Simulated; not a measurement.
Records of electronic-structure calculations.

## TaS2 (R-3m): phonon-mediated transition temperature

The structure is trigonal, space group R-3m (No. 166). Conventional cell: a = 3.321 Å, b = 3.321 Å, c = 18.419 Å, α = 90.00°, β = 90.00°, γ = 120.00°. Nearest to Ta lie 6 S at 2.46 Å. S has 3 Ta at 2.46 Å nearest. Farther neighbours and most contacts between anions are not listed.

- method: DFT PBEsol, scalar-relativistic, plane waves, PAW
- program: unnamed code
- settings of one run: cutoff 420 eV, 9×9×9 k-mesh, Fermi-Dirac occupations, smearing width 0.25 eV, 12×12×12 scattering mesh, 3×3×3 q-mesh
- cost: 8 runs, 29 min in all on 4 threads of Arm Neoverse V2, shared host (the runs of this entry)
- notes: This run has no spin polarisation although its electron count is odd. The program’s warnings: eigensolver not converged. A wide smearing, an electronic temperature of thousands of kelvin, holds the lattice stable and may only mask the instability. The crystal may be a metal at this level alone. The resistivity is not converged: the component that moves most changes by 34 % between the two finest meshes at 300 K. No spin–orbit coupling, which matters for Ta. The run’s transport test calls it not converged in the mesh; ρ(300 K) moves by 34 % in the component that moves most. These meshes are coarse. μ* is a typed number, phonons are harmonic, and spin fluctuations are left out; at μ* = 0.13 McMillan’s formula turns 1 % in λ into about 1.3 % in Tc.
- meshes: q 3×3×3, k 9×9×9, scattering 12×12×12
- coupling constant λ: 1.27
- log mean phonon energy ħω_log: 10.3 meV
- Allen–Dynes Tc at μ* = 0.1: 12.8 K
- Allen–Dynes Tc at μ* = 0.13: 11.3 K
- anisotropic Eliashberg Tc at μ* = 0.1: 11.8 K
- anisotropic Eliashberg Tc at μ* = 0.13: 10.5 K

In the last run (PBEsol, q 3×3×3, k 9×9×9, scattering 12×12×12), with λ = 1.3 and ħω_log = 10.3 meV, Tc at μ* = 0.13 is 10 K by McMillan's formula, 11 K by Allen and Dynes's and 10 K by the anisotropic Eliashberg equations. Raising μ* from 0.10 to 0.16 lowers the Allen–Dynes value from 13 to 9.8 K.

[Hosts, paths, dates, database ids (printed as entryN), source tags and the programs' standing remarks are cut or masked in the printed files.]
